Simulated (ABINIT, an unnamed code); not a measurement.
# Excitons of Mg2Si (Fm-3m) on ever denser meshes, part 2 of 3

Aim: the absorption spectrum of Mg2Si (Fm-3m) with electron-hole interaction, and what each part of the kernel does.

ABINIT 10.8.3 and the unnamed code; PBE and many-body steps on it, plane waves. Known limits of the many-body steps: not at the basis limit; mesh may overstate the screening; coarse k mesh; bindings not settled in the k mesh.

So far. Step 4 (Self-energy, 4×4×4 mesh, 185 bands, screening to 179.6 …): The gap on the mesh goes from 0.20 eV to 0.64 eV, a correction of +0.43 eV. Step 5 (Excitons): The lowest state lies at 2.189 eV, 0.106 eV under the direct gap.

### Step 6. Triplet (no exchange term)

Level of this step: Bethe-Salpeter equation on PBE with a scissors shift, plane waves, norm-conserving pseudopotentials (ABINIT).

The input, run.abi:

```
acell 3*1.0 Angstrom
rprim 
  -0.000000000000 3.175000000000 3.175000000000
  3.175000000000 -0.000000000000 3.175000000000
  3.175000000000 3.175000000000 -0.000000000000
ntypat 2
znucl 12 14
natom 3
typat 1 1 2
xred 
  0.250000000000 0.250000000000 0.250000000000
  0.750000000000 0.750000000000 0.750000000000
  0.000000000000 0.000000000000 0.000000000000
pp_dirpath "pseudos"
pseudos "Mg.upf, Si.upf"
ecut 38
ngkpt 4 4 4
nshiftk 1
shiftk 0 0 0
kptopt 1
chksymbreak 0
istwfk *1
occopt 1
irdwfk 1
optdriver 99
bs_calctype 1
mbpt_sciss 0.433 eV
bs_loband 10
nband 16
bs_exchange_term 0
bs_coulomb_term 11
bs_coupling 0
bs_algorithm 1
bs_freq_mesh 0 6 0.05 eV
zcut 0.15 eV
ecuteps 4
ecutwfn 19
inclvkb 2
irdscr 1
indata_prefix "in"
outdata_prefix "out"
tmpdata_prefix "tmp"
```

Run with:

```sh
$ OMP_NUM_THREADS=1 mpirun -n 4 abinit run.abi > log
```

Numbers of over 12 decimals in the logs are rounded to 6 here.

The program printed:

```text
.Version 10.8.3 of ABINIT. v10.8.2 released Aug 2026.

 Symmetries : space group Fm -3 m (#225); Bravais cF (face-center cubic)
[... echo of the input left out ...]
== DATASET  1 ==================================================================
-   mpi_nproc: 4, omp_nthreads: 1 (-1 if OMP is not activated)

--- !DatasetInfo
iteration_state: {dtset: 1, }
dimensions: {natom: 3, nkpt: 8, mband: 16, nsppol: 1, nspinor: 1, nspden: 1, mpw: 1724, }
cutoff_energies: {ecut:  19.0, pawecutdg:  -1.0, }
electrons: {nelect:   2.40000000E+01, charge:   0.00000000E+00, occopt:   1.00000000E+00, tsmear:   1.00000000E-02, }

 Exciton: Calculation of dielectric properties by solving the Bethe-Salpeter equation
 in frequency domain and reciprocal space on a transitions basis set.
 Based on a program developed by L. Reining, V. Olevano, F. Sottile,
 S. Albrecht, and G. Onida. Incorporated in ABINIT by M. Giantomassi.

.Using double precision arithmetic ; gwpc =  8

[... cell and pseudopotentials left out ...]
--------------------------------------------------------------------------------

 ==== K-mesh for the wavefunctions ====
 Number of points in the irreducible wedge :     8
[... list of points left out ...]
 Together with 48 symmetry operations and time-reversal symmetry
 yields    64 points in the full Brillouin Zone.

 ==== Q-mesh for the screening function ====
 Number of points in the irreducible wedge :     8
[... list of points left out ...]
 Together with 48 symmetry operations and time-reversal symmetry
 yields    64 points in the full Brillouin Zone.

 vcoul_init : cutoff-mode = AUXILIARY_FUNCTION
 q-points for optical limit:   1
     1)      0.000010    0.000020    0.000030
 setmesh: FFT mesh size selected  =    24x   24x   24
[...]
average of density, n =  0.055354
 r_s =    1.6278
 omega_plasma =   22.6949 [eV]

. Writing resonant excitonic Hamiltonian on file out_BSR; file size=   0.00 [Gb].
 Direct diagonalization of the resonant excitonic Hamiltonian, Matrix size= 768
. Using LAPACK sequential version.
 Excitonic eigenvalues in eV up to n=   32
   2.14039   2.14879   2.14991   2.26349   2.26428   2.26464   2.26758   2.28001
   2.28070   2.29919   2.29939   2.38476   2.38832   2.41146   2.41361   2.41616
   2.41673   2.43272   2.43274   2.44344   2.44347   2.44352   2.44811   2.44818
   2.44972   2.44973   2.44981   2.48329   2.48387   2.48557   2.48613   2.49356

 First excitonic eigenvalue=    2.14 [eV]
 Last  excitonic eigenvalue=   12.73 [eV]

 GW  direct gap       2.29  0.00 [eV]
 EXC direct gap       2.14  0.00 [eV]
 EXC binding energy   0.15  0.00 [eV]

 Excitonic eigenvalues up to the GW energy gap [eV]
  1 (  2.14  0.00)
  2 (  2.15  0.00)
  3 (  2.15  0.00)
[...]
8 (  2.28  0.00)
  9 (  2.28  0.00)

 Macroscopic dielectric function:
 omega [eV] <KS_RPA_nlf>  <GW_RPA_nlf>  <BSE>
   0.0000  31.3688   0.0000  26.7257   0.0000  31.4960   0.0000
   0.0500  31.3824   0.0833  26.7338   0.0494  31.5092   0.0806
   0.1000  31.4234   0.1672  26.7582   0.0990  31.5489   0.1617
[...]
0.4000  32.2687   0.7107  27.2571   0.4128  32.3657   0.6842
   0.4500  32.5174   0.8138  27.4022   0.4700  32.6055   0.7823

 Writing KS-RPA macroscopic dielectric function without local fields to file: out_RPA_NLF_MDF
 Writing GW-RPA macroscopic dielectric function without local fields to file: out_GW_NLF_MDF
 Writing EXC Macroscopic dielectric function to file: out_EXC_MDF

== END DATASET(S) ==============================================================
================================================================================

 -outvars: echo values of variables after computation  --------
           etotal      0.0000000000E+00
            nband          16
             nkpt           8
          spgroup         225
 [... the other variables as echoed above ...]

 Calculation completed.
```

On 4 MPI ranks of Arm Neoverse V1, shared host.

The lowest triplet lies at 2.140 eV; without spin-orbit coupling triplets are dark, so no spectrum is read.

### Step 7. Beyond Tamm-Dancoff

Edit run.abi of step 6 so:

```diff
@@ -29,5 +29,5 @@
 nband 16
-bs_exchange_term 0
+bs_exchange_term 1
 bs_coulomb_term 11
-bs_coupling 0
+bs_coupling 1
 bs_algorithm 1
```

The program printed:

```text
.Version 10.8.3 of ABINIT. v10.8.2 released Aug 2026.

 Symmetries : space group Fm -3 m (#225); Bravais cF (face-center cubic)
[... echo of the input left out ...]
== DATASET  1 ==================================================================
-   mpi_nproc: 4, omp_nthreads: 1 (-1 if OMP is not activated)

--- !DatasetInfo
iteration_state: {dtset: 1, }
dimensions: {natom: 3, nkpt: 8, mband: 16, nsppol: 1, nspinor: 1, nspden: 1, mpw: 1724, }
cutoff_energies: {ecut:  19.0, pawecutdg:  -1.0, }
electrons: {nelect:   2.40000000E+01, charge:   0.00000000E+00, occopt:   1.00000000E+00, tsmear:   1.00000000E-02, }

 Exciton: Calculation of dielectric properties by solving the Bethe-Salpeter equation
 in frequency domain and reciprocal space on a transitions basis set.
 Based on a program developed by L. Reining, V. Olevano, F. Sottile,
 S. Albrecht, and G. Onida. Incorporated in ABINIT by M. Giantomassi.

.Using double precision arithmetic ; gwpc =  8

[... cell and pseudopotentials left out ...]
--------------------------------------------------------------------------------

 ==== K-mesh for the wavefunctions ====
 Number of points in the irreducible wedge :     8
[... list of points left out ...]
 Together with 48 symmetry operations and time-reversal symmetry
 yields    64 points in the full Brillouin Zone.

 ==== Q-mesh for the screening function ====
 Number of points in the irreducible wedge :     8
[... list of points left out ...]
 Together with 48 symmetry operations and time-reversal symmetry
 yields    64 points in the full Brillouin Zone.

 vcoul_init : cutoff-mode = AUXILIARY_FUNCTION
 q-points for optical limit:   1
     1)      0.000010    0.000020    0.000030
 setmesh: FFT mesh size selected  =    24x   24x   24
[...]
q = (  0.000000  0.000000  1.102636) [r.l.u.]
 q = (  0.000000  0.954911  0.954911) [r.l.u.]
 q = (  0.954911  0.000000  0.954911) [r.l.u.]
 q = (  0.954911  0.954911  0.000000) [r.l.u.]
 Number of electrons calculated from density =   23.9113; Expected =   24.0000
 average of density, n =  0.055354
 r_s =    1.6278
 omega_plasma =   22.6949 [eV]

. Writing resonant excitonic Hamiltonian on file out_BSR; file size=   0.00 [Gb].
. Writing coupling excitonic Hamiltonian on file out_BSC; file size=   0.00 [Gb].
. Direct diagonalization of the full excitonic Hamiltonian, Matrix size= 1536
. Using LAPACK sequential version to solve FHv = ev with H positive definite.
 First excitonic eigenvalue:    2.19 [eV].
 Last  excitonic eigenvalue:   12.74 [eV].

 GW  direct gap       2.29  0.00 [eV]
 EXC direct gap       2.19  0.00 [eV]
 EXC binding energy   0.10  0.00 [eV]

 Excitonic eigenvalues up to the GW energy gap [eV]
769 (  2.19  0.00)
770 (  2.19  0.00)
771 (  2.19  0.00)
[...]
776 (  2.29  0.00)
777 (  2.29  0.00)

 Macroscopic dielectric function:
 omega [eV] <KS_RPA_nlf>  <GW_RPA_nlf>  <BSE>
   0.0000  31.3688   0.0000  26.7257   0.0000  26.8647  -0.0000
   0.0500  31.3824   0.0833  26.7338   0.0494  26.8748   0.0617
   0.1000  31.4234   0.1672  26.7582   0.0990  26.9052   0.1237
[...]
0.4000  32.2687   0.7107  27.2571   0.4128  27.5295   0.5211
   0.4500  32.5174   0.8138  27.4022   0.4700  27.7122   0.5952

 Writing KS-RPA macroscopic dielectric function without local fields to file: out_RPA_NLF_MDF
 Writing GW-RPA macroscopic dielectric function without local fields to file: out_GW_NLF_MDF
 Writing EXC Macroscopic dielectric function to file: out_EXC_MDF

== END DATASET(S) ==============================================================
================================================================================

 -outvars: echo values of variables after computation  --------
           etotal      0.0000000000E+00
            nband          16
             nkpt           8
          spgroup         225
 [... the other variables as echoed above ...]

 Calculation completed.
```

Numbers from this step:

| Item | Value |
| --- | --- |
| direct gap of the transition levels | 2.294 eV |
| transitions in the window | 768 |
| lowest state | 2.19 eV |
| binding of the lowest state below the direct gap | 0.1045 eV |
| Coulomb term of one mesh cell | 0.09220 eV |

The binding is 1.1 times the screened Coulomb term of one mesh cell (0.09 eV), so it is not shown settled.

The lowest state lies at 2.190 eV, 0.104 eV under the direct gap.

The ε₂ has structure finer than the step of the table below, so its rows give means over 0.2 eV, whole bins alone (the curve runs from 0 to 5.95 eV). Peaks (eV: height): BSE 2.25: 95.1, 2.80: 73.1; no electron-hole interaction 2.90: 115; Kohn-Sham, no shift 2.45: 113.

Mean over the three Cartesian directions of q; broadening 0.15 eV; transition window only. Limits: finite bands, cutoff and mesh; exciton not shown settled in the k mesh. ε₂ against photon energy; means over each step:

```
photon energy (eV)    BSE  no electron-hole interaction  Kohn-Sham, no shift
               0.2  0.251                         0.200                0.340
               0.4  0.524                         0.414                0.714
               0.6  0.846                         0.658                 1.17
               0.8   1.26                         0.954                 1.77
               1.0   1.82                          1.34                 2.65
               1.2   2.67                          1.86                 4.08
               1.4   4.08                          2.65                 6.83
               1.6   6.81                          3.94                 13.6
               1.8   13.4                          6.35                 35.2
               2.0   35.7                          12.0                 69.8
               2.2   85.1                          30.0                 72.4
               2.4   76.9                          65.3                 98.8
               2.6   55.4                          73.5                 85.6
               2.8   68.6                          92.2                 35.5
               3.0   44.5                          94.4                 22.7
               3.2   18.8                          41.3                 22.6
               3.4   13.5                          23.3                 23.7
               3.6   13.9                          22.4                 14.5
               3.8   14.6                          24.0                 6.36
               4.0   10.7                          16.7                 3.93
               4.2   4.86                          7.19                 3.42
               4.4   3.03                          4.17                 3.04
               4.6   2.73                          3.51                 3.33
               4.8   2.38                          3.08                 3.30
               5.0   2.56                          3.33                 4.25
               5.2   2.48                          3.24                 2.63
               5.4   3.46                          4.26                 1.64
               5.6   2.48                          2.95                 1.95
               5.8   1.38                          1.72                 2.75
```

### Step 8. Dielectric constant by perturbation theory

This step: unnamed code; DFT, PBE, linear response to an electric field, plane waves, PAW.

The response to a uniform field gives ε∞, a yardstick for the screening that GW builds on its mesh.

The input, input.yaml:

```yaml
crystal:
  lattice:
    - [0.0, 3.175, 3.175]
    - [3.175, 0.0, 3.175]
    - [3.175, 3.175, 0.0]
  atoms:
    - { symbol: Mg, position: [0.25, 0.25, 0.25] }
    - { symbol: Mg, position: [0.75, 0.75, 0.75] }
    - { symbol: Si, position: [0.0, 0.0, 0.0] }
kpoints:
  mp_grid: { grid: [6, 6, 6] }
hamiltonian:
  xc: pbe
scf:
  occupations: { method: fixed }
dielectric: {}
```

Run with:

```sh
$ dft run input.yaml --threads 4 --pin off --max-ram 14745MiB --backend cpu --events-out ev --progress --plain --runs-dir out
```

The program printed:

```text
Engine: dft, aarch64-unknown-linux-gnu
Pseudopotentials: kind: paw
Pseudopotential: Mg, paw, valence charge 10, recommended cutoff 420 eV (normal), Mg.paw
Pseudopotential: Si, paw, valence charge 4, recommended cutoff 420 eV (normal), Si.paw
Functional definition: PBE
  parameter kappa = 0.804
  parameter beta = 0.066725
  exchange = pbe_x(kappa = kappa, mu = beta*pi^2/3)
  correlation = pbe_c(beta = beta)
[...]
site 1:
         1.85099   -0.00000   -0.00000
         0.00000    1.85099   -0.00000
         0.00000   -0.00000    1.85099
    site 2:
        -3.70199    0.00000    0.00000
        -0.00000   -3.70199    0.00000
        -0.00000    0.00000   -3.70199
  Z* charge neutrality: 2.171e-3 e pre-enforcement
  solved inside a basis spanned on kpoints, on 8×8×8 k-points, its susceptibility summed on 10×10×10: ε∞ is read to err by 5.5e-2, Z* by 2.1e-2 e (field_mesh: kpoints solves on kpoints); Z* is corrected for what the basis lacks
[key lines of the parts left out:]
SCF converged after 7 iterations
Free energy (F): -4483.871252 eV
Fermi energy:    5.895914 eV
```

Elapsed: 10 s, on 4 threads; peak memory 0.49 GiB; 38 s of CPU time.

The field response gives a mean ε∞ of 15.34, which the model screening below takes as its input.

### Step 9. Model screening

This step: ABINIT 10.8.3; Bethe-Salpeter equation on PBE with a scissors shift, plane waves, norm-conserving pseudopotentials.

Edit run.abi of step 7 so:

```diff
@@ -28,8 +28,8 @@
 bs_loband 10
-nband 16
+nband 18
 bs_exchange_term 1
-bs_coulomb_term 11
-bs_coupling 1
-bs_algorithm 1
-bs_freq_mesh 0 6 0.05 eV
+bs_coulomb_term 21
+bs_coupling 0
+bs_algorithm 2
+bs_freq_mesh 0 8 0.05 eV
 zcut 0.15 eV
@@ -38,3 +38,6 @@
 inclvkb 2
-irdscr 1
+mdf_epsinf 15.34
+irdden 1
+bs_haydock_niter 300
+bs_haydock_tol -0.02 0
 indata_prefix "in"
```

Run with:

```sh
$ OMP_NUM_THREADS=1 mpirun -n 4 abinit run.abi > log
```

The program printed:

```text
.Version 10.8.3 of ABINIT. v10.8.2 released Aug 2026.

 Symmetries : space group Fm -3 m (#225); Bravais cF (face-center cubic)
[... echo of the input left out ...]
== DATASET  1 ==================================================================
-   mpi_nproc: 4, omp_nthreads: 1 (-1 if OMP is not activated)

--- !DatasetInfo
iteration_state: {dtset: 1, }
dimensions: {natom: 3, nkpt: 8, mband: 18, nsppol: 1, nspinor: 1, nspden: 1, mpw: 1724, }
cutoff_energies: {ecut:  19.0, pawecutdg:  -1.0, }
[...]
0.0500  31.5753   0.0834  26.9141   0.0495  28.6711   0.0645
   0.1000  31.6163   0.1673  26.9385   0.0991  28.7029   0.1294
[...]
0.4000  32.4623   0.7114  27.4380   0.4133  29.3563   0.5455
   0.4500  32.7113   0.8145  27.5833   0.4706  29.5476   0.6230

== END DATASET(S) ==============================================================
================================================================================

 -outvars: echo values of variables after computation  --------
           etotal      0.0000000000E+00
            nband          18
             nkpt           8
          spgroup         225
 [... the other variables as echoed above ...]

 Calculation completed.
```

Numbers from this step:

```
direct gap of the transition levels : 2.294 eV
transitions in the window           : 1152
Coulomb term of one mesh cell       : 0.1666 eV
```

The ε₂ has structure finer than the step of the table below, so its rows give means over 0.25 eV, whole bins alone (the curve runs from 0 to 7.95 eV). Peaks (eV: height): BSE 2.250: 90.4, 2.750: 84.3; no electron-hole interaction 2.900: 115; Kohn-Sham, no shift 2.450: 113.

Mean over the three Cartesian directions of q; broadening 0.15 eV; transition window only. Limits: finite bands, cutoff and mesh; exciton not shown settled in the k mesh. ε₂ against photon energy; means over each step:

```
photon energy (eV)    BSE  no electron-hole interaction  Kohn-Sham, no shift
              0.25  0.332                         0.253                0.431
              0.50  0.710                         0.533                0.931
              0.75   1.20                         0.877                 1.61
              1.00   1.91                          1.34                 2.66
              1.25   3.12                          2.04                 4.65
              1.50   5.55                          3.23                 9.56
              1.75   12.2                          5.64                 28.3
              2.00   40.6                          12.4                 68.4
              2.25   84.4                          38.8                 75.8
              2.50   63.0                          73.4                  102
              2.75   76.7                          83.6                 46.2
              3.00   43.1                          92.3                 23.0
              3.25   18.1                          34.6                 23.1
              3.50   16.3                          22.3                 20.2
              3.75   18.9                          23.7                 7.89
              4.00   11.7                          16.7                 4.01
              4.25   4.59                          6.22                 3.34
              4.50   3.45                          3.76                 3.25
              4.75   3.04                          3.24                 3.44
              5.00   3.20                          3.38                 4.51
              5.25   3.97                          3.69                 2.92
              5.50   3.42                          4.29                 3.09
              5.75   2.67                          2.78                 3.39
              6.00   2.95                          3.25                 3.19
              6.25   3.22                          3.36                 2.34
              6.50   4.16                          3.06                 1.52
              6.75   3.35                          2.08                 1.53
              7.00   2.00                          1.46                 2.61
              7.25   2.56                          1.75                 2.22
              7.50   4.06                          2.79                 1.22
              7.75   2.76                          1.83                 1.41
```

### Step 10. Empty states on the mesh, 6×6×6 mesh, 27 bands

This step: DFT, PBE, plane waves, norm-conserving pseudopotentials.

The input, run.abi:

```
acell 3*1.0 Angstrom
rprim 
  -0.000000000000 3.175000000000 3.175000000000
  3.175000000000 -0.000000000000 3.175000000000
  3.175000000000 3.175000000000 -0.000000000000
ntypat 2
znucl 12 14
natom 3
typat 1 1 2
xred 
  0.250000000000 0.250000000000 0.250000000000
  0.750000000000 0.750000000000 0.750000000000
  0.000000000000 0.000000000000 0.000000000000
pp_dirpath "pseudos"
pseudos "Mg.upf, Si.upf"
ecut 38
ngkpt 6 6 6
nshiftk 1
shiftk 0.11 0.21 0.31
kptopt 3
chksymbreak 0
iscf -2
irdden 1
istwfk *1
nband 27
nbdbuf 4
tolwfr 1e-09
nstep 60
prtvol 0
indata_prefix "in"
outdata_prefix "out"
tmpdata_prefix "tmp"
```

The program printed:

```text
.Version 10.8.3 of ABINIT. v10.8.2 released Aug 2026.

 Symmetries : space group Fm -3 m (#225); Bravais cF (face-center cubic)
[... echo of the input left out ...]
== DATASET  1 ==================================================================
-   mpi_nproc: 4, omp_nthreads: 1 (-1 if OMP is not activated)

--- !DatasetInfo
iteration_state: {dtset: 1, }
dimensions: {natom: 3, nkpt: 216, mband: 27, nsppol: 1, nspinor: 1, nspden: 1, mpw: 4877, }
cutoff_energies: {ecut:  38.0, pawecutdg:  -1.0, }
[...]
-0.18338    0.14455    0.14883    0.15045    0.22461    0.24430    0.24744    0.24877
   0.35131    0.35867    0.39260    0.42049    0.42090    0.42882    0.56721    0.76424
   0.76710    0.77438    0.82274
 prteigrs : prtvol=0 or 1, do not print more k-points.

== END DATASET(S) ==============================================================
================================================================================

 -outvars: echo values of variables after computation  --------
            nband          27
             nkpt         216
          spgroup         225
 [... the other variables as echoed above ...]

 Calculation completed.
```

Hardware: 4 MPI ranks.

This step gave:

* gap: 0.2748 eV
* k of the valence top: 0.0183, 0.035, 0.0517
* k of the conduction bottom: 0.0183, -0.465, -0.4483
* least direct gap: 2.018 eV
* k points computed: 216
* lowest point of the top converged band, above the valence top: 11.06 eV

On this mesh the gap is 0.275 eV.

(Continued in part 3 of 3.)

[Paths, hosts, dates, memory and timing lines, banners, echoed tables and standing remarks are left out of the program output.]

[Logs are printed without paths, hosts, clocks, repeated set-up lines and the standing remarks that a program may print on its own settings, such as how far it seeks lower states.]

[Runs of the session that timed out or met a known fault of the program may be left out.]

[Hosts, paths, dates, database ids (printed as entryN), source tags and the programs' standing remarks are cut or masked in the printed files.]

[G0W0 gaps are taken among the corrected bands and points alone; a level outside them can change the order at an edge.]

[Where the unnamed code stands beside ABINIT at settings called matched, ABINIT's density can come from a denser mesh and the files from another edition; pairs whose starting gaps differed by over 0.03 eV were left out, so agreement reads better than it is.]
